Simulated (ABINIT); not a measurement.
# Quasiparticle gap of FeAs2 (Lollingite) in ABINIT

Aim: the G0W0 gap of FeAs2 (Lollingite) on LDA, step by step.

Method: LDA and many-body steps on it, plane waves, in ABINIT 10.8.3.

**The experiments to reproduce.**

- Gap 0.2 eV: transport gap from activated resistivity above 200 K, current along a; electrical resistivity, Arrhenius fit; bulk crystal (single crystal grown by chemical vapor transport) (“Huge Thermoelectric Power Factor: FeSb2 versus FeAs2 and RuSb2”, 2009, arxiv:0910.0784).

Most raw output is cut from this account.

## (1) Starting point

Symmetry: Pnnm, No. 58, orthorhombic system. The conventional cell has a = 5.301 Å, b = 5.986 Å, c = 2.882 Å, α = 90.00°, β = 90.00°, γ = 90.00°. Fe has 6 As at 2.36 to 2.39 Å nearest. As has 3 Fe at 2.36 to 2.39 Å and 1 As at 2.49 Å nearest. Farther neighbours are not listed.

The cell and positions come from the Crystallography Open Database and are kept as given unless a step says otherwise.

## (2) Ground state

This step: ABINIT 10.8.3; DFT, LDA, plane waves, norm-conserving pseudopotentials.

The ground-state density comes first.

run.abi reads:

```
acell 3*1.0 Angstrom
rprim 
  5.301200000000 0.000000000000 0.000000000000
  0.000000000000 5.985800000000 0.000000000000
  0.000000000000 0.000000000000 2.882200000000
ntypat 2
znucl 26 33
natom 6
typat 1 1 2 2 2 2
xred 
  0.000000000000 0.000000000000 -0.000000000000
  0.500000000000 0.500000000000 0.500000000000
  0.176300000000 0.362400000000 -0.000000000000
  0.823700000000 0.637600000000 -0.000000000000
  0.676300000000 0.137600000000 0.500000000000
  0.323700000000 0.862400000000 0.500000000000
pp_dirpath "pseudos"
pseudos "Fe.upf, As.upf"
ecut 65
ngkpt 4 4 6
nshiftk 1
shiftk 0 0 0
kptopt 1
chksymbreak 0
nband 69
occopt 1
tolvrs 1e-08
nstep 60
prtwf 0
indata_prefix "in"
outdata_prefix "out"
tmpdata_prefix "tmp"
```

Command:

```
$ OMP_NUM_THREADS=1 mpirun -n 8 abinit run.abi > log
```

Run time: 11 min. Hardware: 8 MPI ranks of Arm Neoverse V2, shared host; peak memory 1.6 GiB.

This step gave:

```yaml
total_energy: -40433.0344 eV
gap: 0.2389 eV
k_of_the_valence_top: 0, 0.5, 0.1667
k_of_the_conduction_bottom: 0, 0, 0.3333
least_direct_gap: 0.4503 eV
pressure: -9.320 GPa
```

The gap is indirect, with the least direct gap 0.21 eV higher.

The cutoff was set for levels, not for stress, so the pressure can be off by some GPa.

## (3) Empty states on the mesh, 2×2×4 mesh, 300 bands

The sums over transitions need many empty states on a uniform mesh; this step solves for them.

Changes to run.abi since step 2:

```diff
@@ -19,3 +19,3 @@
 ecut 65
-ngkpt 4 4 6
+ngkpt 2 2 4
 nshiftk 1
@@ -24,7 +24,10 @@
 chksymbreak 0
-nband 69
-occopt 1
-tolvrs 1e-08
+iscf -2
+irdden 1
+istwfk *1
+nband 300
+nbdbuf 26
+tolwfr 1e-09
 nstep 60
-prtwf 0
+prtvol 0
 indata_prefix "in"
```

It took 8.8 min on 8 MPI ranks; peak memory 1.9 GiB.

Numbers from this step:

```
gap                                                           : 0.2727 eV
k of the valence top                                          : 0, 0.5, 0.25
k of the conduction bottom                                    : 0, 0, 0.25
least direct gap                                              : 0.5777 eV
k points computed                                             : 12
lowest point of the top converged band, above the valence top : 87.7548 eV
```

On this mesh the gap is 0.273 eV. The earlier step found 0.239 eV, so this mesh misses an edge.

## (4) Screening, 2×2×4 mesh, 274 bands, screening to 217.7 eV

The RPA dielectric matrix is built and inverted for each q.

This step: RPA screening on LDA, plane waves, norm-conserving pseudopotentials.

Changes to run.abi since step 3:

```diff
@@ -24,10 +24,11 @@
 chksymbreak 0
-iscf -2
-irdden 1
 istwfk *1
-nband 300
-nbdbuf 26
-tolwfr 1e-09
-nstep 60
-prtvol 0
+occopt 1
+irdwfk 1
+optdriver 3
+nband 274
+ecuteps 8
+inclvkb 2
+awtr 1
+symchi 1
 indata_prefix "in"
@@ -35 +36,2 @@
 tmpdata_prefix "tmp"
+gwmem 10
```

Wall time 16 min (8 MPI ranks); peak memory 3.6 GiB.

Numbers from this step:

| Property | Result |
| --- | --- |
| ε∞ with local fields, on this mesh, along the program's q direction | 26.82 |
| the same without local fields | 27.92 |
| plasma frequency | 43.24 eV |
| plane waves in the screening matrix | 673 |

Local fields lower ε∞ by 4 %. On a Γ-centred mesh this coarse the value itself is usually too large, while a short band sum pulls it down.

## (5) Self-energy, 2×2×4 mesh, 274 bands, screening to 217.7 eV

The self-energy is evaluated for the states that the input lists, and the levels follow from it, in one-shot runs by the linearised quasiparticle equation.

This step: G0W0 on LDA, plane waves, norm-conserving pseudopotentials.

Changes to run.abi since step 4:

```diff
@@ -27,8 +27,21 @@
 irdwfk 1
-optdriver 3
+optdriver 4
 nband 274
+gwcalctyp 0
+ecutsigx 65
+symsigma 1
+nkptgw 4
+kptgw 
+  0.0000000000 0.5000000000 0.2500000000
+  0.0000000000 0.0000000000 0.2500000000
+  0.5000000000 0.5000000000 0.5000000000
+  0.0000000000 0.0000000000 0.0000000000
+bdgw 
+  61 64
+  61 64
+  61 64
+  61 64
 ecuteps 8
-inclvkb 2
-awtr 1
-symchi 1
+irdscr 1
+ppmodel 1
 indata_prefix "in"
```

It took 2.5 min on 8 MPI ranks; peak memory 4.9 GiB; 20 min of CPU time.

This step gave:

- G0W0 gap on the mesh: 0.3120 eV
- starting gap on the mesh: 0.2727 eV
- k of the valence top: 0, 0, 0
- k of the conduction bottom: 0, 0, 0.25
- Z at the valence top: 0.705
- Z at the conduction bottom: 0.724
- least direct G0W0 gap on the computed points: 0.7430 eV

The gap on the mesh goes from 0.27 eV to 0.31 eV, a correction of +0.04 eV. The start differs from the 0.24 eV found before because the two sample other k points.

Limits: finite bands, cutoff and mesh; no spin polarisation; d states lean on the start; no spin-orbit coupling; coarse k mesh. v1 is the top filled band, c1 the lowest empty one. Levels before and after the correction, in eV, zero at the valence-band top of each column:

```csv
,conduction bottom,valence top
Kohn-Sham,0.27,0.00
G0W0,0.31,0.00
```

```csv
,level,energy (eV)
Kohn-Sham,(0 0 0.25) v2,-0.562
Kohn-Sham,(0 0 0.25) v1,-0.399
Kohn-Sham,(0 0 0.25) c1,0.273
Kohn-Sham,(0 0 0.25) c2,1.027
Kohn-Sham,Γ v2,-0.111
Kohn-Sham,Γ v1,-0.031
Kohn-Sham,Γ c1,1.614
Kohn-Sham,Γ c2,2.490
G0W0,(0 0 0.25) v2,-0.669
G0W0,(0 0 0.25) v1,-0.431
G0W0,(0 0 0.25) c1,0.312
G0W0,(0 0 0.25) c2,0.739
G0W0,Γ v2,-0.096
G0W0,Γ v1,0.000
G0W0,Γ c1,1.759
G0W0,Γ c2,1.969
```

## (6) Where the time went

Times are wall times on 8 MPI ranks of Arm Neoverse V2, shared host, good to a factor of about two.

```csv
step,time,share,memory (GiB)
ground state,11 min,28 %,1.6
empty states on the mesh,8.8 min,23 %,1.9
screening,16 min,42 %,3.6
self-energy,2.5 min,7 %,4.9
```

## (7) What came out

- LDA gap: 0.24 eV, indirect
- G0W0 gap on the mesh: 0.31 eV
- G0W0 gap over the zone (rigid shift): 0.28 eV
- GW settings: 2×2×4 mesh, 274 bands, screening to 217.7 eV, Godby-Needs plasmon pole
- known limits: not at the basis limit; mesh may overstate the screening; no spin polarisation; d states lean on the start; no spin-orbit coupling; coarse k mesh

In words: G0W0 moves the gap on the mesh from 0.27 eV to 0.31 eV (+0.04 eV), with Z of 0.70 and 0.72 at the edges. The mesh misses the band edges by 0.03 eV in all; a rigid shift gives 0.28 eV for the zone. Local fields lower the RPA ε∞ on this mesh from 27.92 to 26.82; a Γ-centred mesh this coarse tends to raise both, most where the direct gap is narrow, while a short band sum lowers them. Against experiment, by G0W0@LDA: the gap of 0.28 eV lies +0.08 eV from the measured 0.2 eV (transport, 2009). The calculation has static nuclei and no excitons; a measured gap holds zero-point and thermal motion, which mostly lowers it. Bands and cutoff are finite, so the gap is not at the basis limit. The miss can reach some tenths of an eV and take either sign; the mesh is an error of its own. The 2×2×4 mesh is coarse for this cell, which bears on the long-range parts of exchange and screening. The RPA ε∞ on this mesh reaches over 25; with a narrow direct gap a coarse mesh can overstate it, and the correction is then too small. The runs have no spin polarisation. For a closed low-spin shell that is the natural state; where a d or f shell is open it is a constraint, and the gap is then not the crystal's own. With d states at the gap, one-shot GW leans hard on its start. The many-body steps are scalar-relativistic: spin-orbit coupling is not in them.

[Paths, hosts, dates, memory and timing lines, banners, echoed tables and standing remarks are left out of the program output.]

[Logs are printed without paths, hosts, clocks, repeated set-up lines and the standing remarks that a program may print on its own settings, such as how far it seeks lower states.]

[Runs of the session that timed out or met a known fault of the program may be left out.]

[Hosts, paths, dates, database ids (printed as entryN), source tags and the programs' standing remarks are cut or masked in the printed files.]

[G0W0 gaps are taken among the corrected bands and points alone; a level outside them can change the order at an edge.]

[Where the unnamed code stands beside ABINIT at settings called matched, ABINIT's density can come from a denser mesh and the files from another edition; pairs whose starting gaps differed by over 0.03 eV were left out, so agreement reads better than it is.]
